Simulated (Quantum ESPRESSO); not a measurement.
# CdS (Greenockite): zone-centre phonons, part 2 of 4

Aim: the zone-centre modes of CdS (Greenockite).

Quantum ESPRESSO 7.5; DFT PBEsol, scalar-relativistic, plane waves, GBRV ultrasoft pseudopotentials.

So far. Step 2 (A first look): A gap of 1.1 eV opens on this mesh, so the crystal is taken as an insulator; the start stands at 2.3 GPa. The relaxed cell has a = 4.129, c = 6.716 Å (conventional setting).

The database entry behind the starting cell differs from later determinations by our own check (about 0.35 % long), so it need not match the best structure at ambient conditions.

## 5. Zone-centre response

At q = 0 one unit cell holds all displacements; symmetry groups them into irreducible representations that are solved one by one. The response to a field gives ε∞ and the Born charges, which polar modes need.

File ph.in:

```
phonons
&inputph
   prefix = 'x'
   outdir = './tmp'
   fildyn = 'g.dyn'
   tr2_ph = 1.0d-18
   epsil = .true.
/
0.000000000000 0.000000000000 0.000000000000
```

The run is started by

```sh
OMP_NUM_THREADS=1 mpirun -n 4 ph.x -nk 4 -in ph.in > ph.out
```

Log:

```text
[banners, grids, parts of the stress and lines that vanish by symmetry left out]
[banner, memory and clock lines left out]
Program PHONON v.7.5

     ./tmp/x.save/

     IMPORTANT: XC functional enforced from input :
     Exchange-correlation= PBESOL
                           (   1   4  10   8   0   0   0)
     Any further DFT definition will be discarded
     Please, verify this is what you really want

     G-vector sticks info

     Check: negative core charge=   -0.000002

     negative rho (up, down):  4.241E-02 0.000E+00
     Reading collected, re-writing distributed wavefunctions in ./tmp/

     Number and degeneracy of irreps per q-point
       N         xq(1)         xq(2)         xq(3)   N irreps
       1   0.000000000   0.000000000   0.000000000       8
        1   1   1   1   2   2   2   2

     Calculation of q =    0.0000000   0.0000000   0.0000000

     phonons

     bravais-lattice index     =            4
     lattice parameter (alat)  =       7.8029  a.u.
     unit-cell volume          =     669.1968 (a.u.)^3
     number of atoms/cell      =            4
     number of atomic types    =            2
     kinetic-energy cut-off    =      40.0000  Ry
     charge density cut-off    =     240.0000  Ry
     convergence threshold     =      1.0E-18
     beta                      =       0.7000
     number of iterations used =            4
     Exchange-correlation= PBESOL
                           (   1   4  10   8   0   0   0)

     celldm(1)=    7.80289  celldm(2)=    0.00000  celldm(3)=    1.62651
     celldm(4)=    0.00000  celldm(5)=    0.00000  celldm(6)=    0.00000

     crystal axes: (cart. coord. in units of alat)
               a(1) = (  1.0000  0.0000  0.0000 )
               a(2) = ( -0.5000  0.8660  0.0000 )
               a(3) = (  0.0000  0.0000  1.6265 )

     reciprocal axes: (cart. coord. in units 2 pi/alat)
               b(1) = (  1.0000  0.5774 -0.0000 )
               b(2) = (  0.0000  1.1547  0.0000 )
               b(3) = (  0.0000 -0.0000  0.6148 )

     Atoms inside the unit cell:

     Cartesian axes

     site n.  atom      mass           positions (alat units)
        1  Cd    112.4140   tau(    1) = (   -0.00000    0.57735   -0.00130  )
        2  Cd    112.4140   tau(    2) = (    0.50000    0.28868    0.81195  )
        3  S      32.0600   tau(    3) = (   -0.00000    0.57735    0.61124  )
        4  S      32.0600   tau(    4) = (    0.50000    0.28868    1.42450  )

     Computing dynamical matrix for
                    q = (   0.0000000   0.0000000   0.0000000 )

     13 Sym.Ops. (with q -> -q+G )

     G cutoff =  370.1370  (  42105 G-vectors)     FFT grid: ( 40, 40, 64)
     G cutoff =  246.7580  (  22887 G-vectors)  smooth grid: ( 32, 32, 54)
     number of k points=    21
                       cart. coord. in units 2pi/alat
        k(    1) = (   0.0000000   0.0000000   0.0000000), wk =   0.0138889
        k(    2) = (   0.0000000   0.0000000   0.1537033), wk =   0.0277778
        k(    3) = (   0.0000000   0.0000000  -0.3074066), wk =   0.0138889
        [... further k-points left out ...]

     PseudoPot. # 1 for Cd read from file:
     ./pseudo/Cd.upf
     Pseudo is Ultrasoft + core correction, Zval = 12.0

     PseudoPot. # 2 for S  read from file:
     ./pseudo/S.upf
     Pseudo is Ultrasoft + core correction, Zval =  6.0

     Mode symmetry, C_6v (6mm)  point group:

     Electric field:
     Dielectric constant
     Born effective charges as d Force / d E

     Atomic displacements:
     There are    8 irreducible representations

     Representation     1      1 modes -  To be done

     Representation     2      1 modes -  To be done

     Representation     3      1 modes -  To be done

     Representation     4      1 modes -  To be done

     Representation     5      2 modes -  To be done

     Representation     6      2 modes -  To be done

     Representation     7      2 modes -  To be done

     Representation     8      2 modes -  To be done

     Alpha used in Ewald sum =   2.2000

     negative rho (up, down):  4.241E-02 0.000E+00

     Electric Fields Calculation

      iter #   1   av.it.:   7.7
      thresh= 1.000E-02 alpha_mix =  0.700 |ddv_scf|^2 =  1.839E-07

      [... iterations left out ...]
      iter #  11   av.it.:  15.5
      thresh= 1.386E-10 alpha_mix =  0.700 |ddv_scf|^2 =  8.925E-20

     End of electric fields calculation

          Dielectric constant in cartesian axis

          (       7.441540024      -0.000000000       0.000000000 )
          (      -0.000000000       7.441540024       0.000000000 )
          (       0.000000000       0.000000000       7.262656430 )

          Effective charges (d Force / dE) in cartesian axis without acoustic sum rule applied (asr)

           atom    1  Cd    Mean Z*:        2.18851
      Ex  (        2.16069       -0.00000        0.00000 )
      Ey  (        0.00000        2.16069       -0.00000 )
      Ez  (        0.00000        0.00000        2.24416 )
           atom    2  Cd    Mean Z*:        2.18851
      Ex  (        2.16069       -0.00000       -0.00000 )
      Ey  (       -0.00000        2.16069        0.00000 )
      Ez  (        0.00000        0.00000        2.24416 )
           atom    3  S     Mean Z*:       -2.22986
      Ex  (       -2.21517       -0.00000        0.00000 )
      Ey  (       -0.00000       -2.21517        0.00000 )
      Ez  (        0.00000        0.00000       -2.25925 )
           atom    4  S     Mean Z*:       -2.22986
      Ex  (       -2.21517       -0.00000        0.00000 )
      Ey  (       -0.00000       -2.21517        0.00000 )
      Ez  (        0.00000        0.00000       -2.25925 )

          Effective charges Sum: Mean:       -0.08271
             -0.10897       -0.00000        0.00000
             -0.00000       -0.10897        0.00000
              0.00000        0.00000       -0.03018

          Effective charges (d Force / dE) in cartesian axis with asr applied:
           atom    1  Cd    Mean Z*:        2.20919
      E*x (        2.18793       -0.00000        0.00000 )
      E*y (        0.00000        2.18793       -0.00000 )
      E*z (        0.00000        0.00000        2.25170 )
           atom    2  Cd    Mean Z*:        2.20919
      E*x (        2.18793        0.00000       -0.00000 )
      E*y (       -0.00000        2.18793       -0.00000 )
      E*z (        0.00000        0.00000        2.25170 )
           atom    3  S     Mean Z*:       -2.20919
      E*x (       -2.18793        0.00000        0.00000 )
      E*y (       -0.00000       -2.18793       -0.00000 )
      E*z (        0.00000       -0.00000       -2.25170 )
           atom    4  S     Mean Z*:       -2.20919
      E*x (       -2.18793       -0.00000        0.00000 )
      E*y (       -0.00000       -2.18793        0.00000 )
      E*z (        0.00000       -0.00000       -2.25170 )

     Representation #   1 mode #   1

     Self-consistent Calculation

      iter #   1   av.it.:   5.6
      thresh= 1.000E-02 alpha_mix =  0.700 |ddv_scf|^2 =  4.766E-07

      [... iterations left out ...]
      iter #  10   av.it.:  13.8
      thresh= 1.532E-10 alpha_mix =  0.700 |ddv_scf|^2 =  2.100E-19

     End of self-consistent calculation

     Convergence has been achieved

     Representation #   2 mode #   2

     Self-consistent Calculation

      iter #   1   av.it.:   6.0
      thresh= 1.000E-02 alpha_mix =  0.700 |ddv_scf|^2 =  4.744E-06

      [... iterations left out ...]
      iter #  11   av.it.:  14.1
      thresh= 1.545E-10 alpha_mix =  0.700 |ddv_scf|^2 =  7.464E-20

     End of self-consistent calculation

     Convergence has been achieved

     Representation #   3 mode #   3

     Self-consistent Calculation

      iter #   1   av.it.:   7.0
      thresh= 1.000E-02 alpha_mix =  0.700 |ddv_scf|^2 =  6.705E-05

      [... iterations left out ...]
      iter #  13   av.it.:  12.2
      thresh= 1.277E-10 alpha_mix =  0.700 |ddv_scf|^2 =  8.485E-21

     End of self-consistent calculation

     Convergence has been achieved

     Representation #   4 mode #   4

     Self-consistent Calculation

[...]
[... iterations left out ...]
[...]
End of self-consistent calculation

     Convergence has been achieved

     Representation #   5 modes #   5   6

     Self-consistent Calculation

[...]
[... iterations left out ...]
[...]
End of self-consistent calculation

     Convergence has been achieved

     Representation #   6 modes #   7   8

     Self-consistent Calculation

[...]
[... iterations left out ...]
[...]
End of self-consistent calculation

     Convergence has been achieved

     Representation #   7 modes #   9  10

     Self-consistent Calculation

      iter #   1   av.it.:   6.1
      thresh= 1.000E-02 alpha_mix =  0.700 |ddv_scf|^2 =  1.466E-06

      [... iterations left out ...]
      iter #   8   av.it.:  14.7
      thresh= 1.102E-09 alpha_mix =  0.700 |ddv_scf|^2 =  7.777E-19

     End of self-consistent calculation

     Convergence has been achieved

     Representation #   8 modes #  11  12

     Self-consistent Calculation

      iter #   1   av.it.:   6.0
      thresh= 1.000E-02 alpha_mix =  0.700 |ddv_scf|^2 =  1.634E-07

      [... iterations left out ...]
      iter #   8   av.it.:  15.0
      thresh= 5.420E-10 alpha_mix =  0.700 |ddv_scf|^2 =  2.723E-19

     End of self-consistent calculation

     Convergence has been achieved

     Number of q in the star =    1
     List of q in the star:
          1   0.000000000   0.000000000   0.000000000

          Dielectric constant in cartesian axis

          (       7.441540024      -0.000000000       0.000000000 )
          (      -0.000000000       7.441540024       0.000000000 )
          (       0.000000000       0.000000000       7.262656430 )

          Effective charges (d Force / dE) in cartesian axis without acoustic sum rule applied (asr)

           atom    1  Cd    Mean Z*:        2.18851
      Ex  (        2.16069       -0.00000        0.00000 )
      Ey  (        0.00000        2.16069       -0.00000 )
      Ez  (        0.00000        0.00000        2.24416 )
           atom    2  Cd    Mean Z*:        2.18851
      Ex  (        2.16069       -0.00000       -0.00000 )
      Ey  (       -0.00000        2.16069        0.00000 )
      Ez  (        0.00000        0.00000        2.24416 )
           atom    3  S     Mean Z*:       -2.22986
      Ex  (       -2.21517       -0.00000        0.00000 )
      Ey  (       -0.00000       -2.21517        0.00000 )
      Ez  (        0.00000        0.00000       -2.25925 )
           atom    4  S     Mean Z*:       -2.22986
      Ex  (       -2.21517       -0.00000        0.00000 )
      Ey  (       -0.00000       -2.21517        0.00000 )
      Ez  (        0.00000        0.00000       -2.25925 )

          Effective charges Sum: Mean:       -0.08271
             -0.10897       -0.00000        0.00000
             -0.00000       -0.10897        0.00000
              0.00000        0.00000       -0.03018

          Effective charges (d Force / dE) in cartesian axis with asr applied:
           atom    1  Cd    Mean Z*:        2.20919
      E*x (        2.18793       -0.00000        0.00000 )
      E*y (        0.00000        2.18793       -0.00000 )
      E*z (        0.00000        0.00000        2.25170 )
           atom    2  Cd    Mean Z*:        2.20919
      E*x (        2.18793        0.00000       -0.00000 )
      E*y (       -0.00000        2.18793       -0.00000 )
      E*z (        0.00000        0.00000        2.25170 )
           atom    3  S     Mean Z*:       -2.20919
      E*x (       -2.18793        0.00000        0.00000 )
      E*y (       -0.00000       -2.18793       -0.00000 )
      E*z (        0.00000       -0.00000       -2.25170 )
           atom    4  S     Mean Z*:       -2.20919
      E*x (       -2.18793       -0.00000        0.00000 )
      E*y (       -0.00000       -2.18793        0.00000 )
      E*z (        0.00000       -0.00000       -2.25170 )

     Diagonalizing the dynamical matrix

     q = (    0.000000000   0.000000000   0.000000000 )

 **************************************************************************
     freq (    1) =      -0.101720 [THz] =      -3.393005 [cm-1]
     freq (    2) =      -0.101720 [THz] =      -3.393005 [cm-1]
     freq (    3) =       0.272480 [THz] =       9.088950 [cm-1]
     freq (    4) =       1.237000 [THz] =      41.261880 [cm-1]
     freq (    5) =       1.237000 [THz] =      41.261880 [cm-1]
     freq (    6) =       3.989076 [THz] =     133.061252 [cm-1]
     freq (    7) =       6.897208 [THz] =     230.066081 [cm-1]
     freq (    8) =       7.096628 [THz] =     236.718038 [cm-1]
     freq (    9) =       7.096628 [THz] =     236.718038 [cm-1]
     freq (   10) =       7.488618 [THz] =     249.793425 [cm-1]
     freq (   11) =       7.488618 [THz] =     249.793425 [cm-1]
     freq (   12) =       8.894049 [THz] =     296.673527 [cm-1]
 **************************************************************************

     Mode symmetry, C_6v (6mm)  point group:

     freq (   1-   2) =         -3.4  [cm-1]   --> E_1             I+R
     freq (   3-   3) =          9.1  [cm-1]   --> A_1             I+R
     freq (   4-   5) =         41.3  [cm-1]   --> E_2             R
     freq (   6-   6) =        133.1  [cm-1]   --> B_1
     freq (   7-   7) =        230.1  [cm-1]   --> A_1             I+R
     freq (   8-   9) =        236.7  [cm-1]   --> E_1             I+R
     freq (  10-  11) =        249.8  [cm-1]   --> E_2             R
     freq (  12-  12) =        296.7  [cm-1]   --> B_1
```

Wall time 6.6 min (4 MPI ranks of Arm Neoverse V2, shared host).

Read from the output:

```
miss of the charge sum rule                                       : 0.1090 e
largest acoustic frequency at the zone centre before the sum rule : 9.09 cm⁻¹
highest optical zone-centre mode (no LO-TO term)                  : 296.7 cm⁻¹
lowest optical zone-centre mode                                   : 41.26 cm⁻¹
mean high-frequency dielectric constant                           : 7.382
largest Born charge in size (third of the trace)                  : 2.230 e
```

Born charge (rows field, columns displacement), before the sum rule (e), principal values of the symmetric part by kind of site:

```tsv
atom	atoms with these values	low	middle	high	mean
Cd1	2	2.16	2.16	2.24	2.19
S3	2	-2.26	-2.22	-2.22	-2.23
```

In full for Cd1:

```
2.16 0.00 0.00
0.00 2.16 0.00
0.00 0.00 2.24
```

High-frequency dielectric tensor:

```
7.44 0.00 0.00
0.00 7.44 0.00
0.00 0.00 7.26
```

The acoustic modes at Γ come out as far as 9.1 cm⁻¹ from zero, where they should vanish, a small numerical error; the Born charges miss their sum rule by 0.11 e, too much: mesh or cutoff is short for the field response.

## 6. Zone-centre analysis

A rigid shift of the crystal must cost nothing, but grids and finite bases break this; the acoustic sum rule is imposed before the matrix is diagonalised again. With Born charges the intensities follow, and the static dielectric tensor.

File dynmat.in:

```
&input
   fildyn = 'g.dyn'
   asr = 'crystal'
   fileig = 'dynmat.eig'
   lperm = .true.
/
```

The run is started by

```sh
dynmat.x -in dynmat.in > dynmat.out
```

Log:

```text
[banner, memory and clock lines left out]
Program DYNMAT v.7.5

     Reading Dynamical Matrix from file g.dyn
     ...Force constants read
     ...epsilon and Z* read
     Acoustic Sum Rule: || Z*(ASR) - Z*(orig)|| =    7.851621E-02
     Acoustic Sum Rule: ||dyn(ASR) - dyn(orig)||=    8.986444E-04
     A direction for q was not specified:TO-LO splitting will be absent

     Polarizability (A^3 units)
     multiply by 0.319764 for Clausius-Mossotti correction
        50.831984   -0.000000    0.000000
        -0.000000   50.831984    0.000000
         0.000000    0.000000   49.420364

     IR activities are in (D/A)^2/amu units

# mode   [cm-1]    [THz]      IR
    1     -0.00   -0.0000    0.0000
    2     -0.00   -0.0000    0.0000
    3     -0.00   -0.0000    0.0000
    4     41.26    1.2370    0.0000
    5     41.26    1.2370    0.0000
    6    133.06    3.9891    0.0000
    7    229.64    6.8845    9.3783
    8    236.78    7.0985    8.8546
    9    236.78    7.0985    8.8546
   10    249.79    7.4886    0.0000
   11    249.79    7.4886    0.0000
   12    296.67    8.8940    0.0000

Electronic dielectric permittivity tensor (relative, adimensional)
         7.441540   -0.000000    0.000000
        -0.000000    7.441540    0.000000
         0.000000    0.000000    7.262656

 ... with zone-center polar mode contributions
        10.838404    0.000000   -0.000000
         0.000000   10.838404   -0.000000
        -0.000000   -0.000000   11.087522

[end of the log left out, with the tail of the file of modes that dynmat.x writes under the same name]
```

Wall time 0.5 s (1 thread).

This step gave:

```yaml
mean_static_dielectric_constant: 10.92
```

Unit eigenvectors of the mass-weighted matrix after the sum rule; no LO-TO term. The modes at Γ (shares of kinetic energy by element, %):

```tsv
mode	frequency (cm⁻¹)	symmetry	Cd %	S %
1	0.0	acoustic	78	22
2	0.0	acoustic	78	22
3	0.0	acoustic	78	22
4	41.3	E2	83	17
5	41.3	E2	83	17
6	133.1	B1	97	3
7	229.6	A1	22	78
8	236.8	E1	22	78
9	236.8	E1	22	78
10	249.8	E2	17	83
11	249.8	E2	17	83
12	296.7	B1	3	97
```

Displacements in mode 4 (41.3 cm⁻¹), the largest set to 1:
```
Cd1  0.89  1.00  0.00
Cd2 -0.89 -1.00  0.00
S3  -0.75 -0.85  0.00
S4   0.75  0.85  0.00
```

Displacements in mode 6 (133.1 cm⁻¹), the largest set to 1:
```
Cd1  0.00  0.00  1.00
Cd2  0.00  0.00 -1.00
S3   0.00  0.00  0.32
S4   0.00  0.00 -0.32
```

Degenerate modes summed, no LO-TO term. Lines of the infrared spectrum (strongest = 100):

```tsv
position (cm⁻¹)	lines merged	label	IR intensity, relative
41	2	E2	0.0
133	1	B1	0.0
230	1	A1	53
237	2	E1	100
250	2	E2	0.0
297	1	B1	0.0
```

Static dielectric tensor (ions relaxed, fixed cell):

```
10.84  0.00  0.00
 0.00 10.84  0.00
 0.00  0.00 11.09
```

The rule also moves an optical mode by 0.4 cm⁻¹.

(Continued in part 3 of 4.)

[Host names and launcher messages were left out of these logs when they were recorded.]

[Logs are printed without paths, hosts, clocks, repeated set-up lines and the standing remarks that a program may print on its own settings, such as how far it seeks lower states.]

[Hosts, paths, dates, database ids (printed as entryN), source tags and the programs' standing remarks are cut or masked in the printed files.]
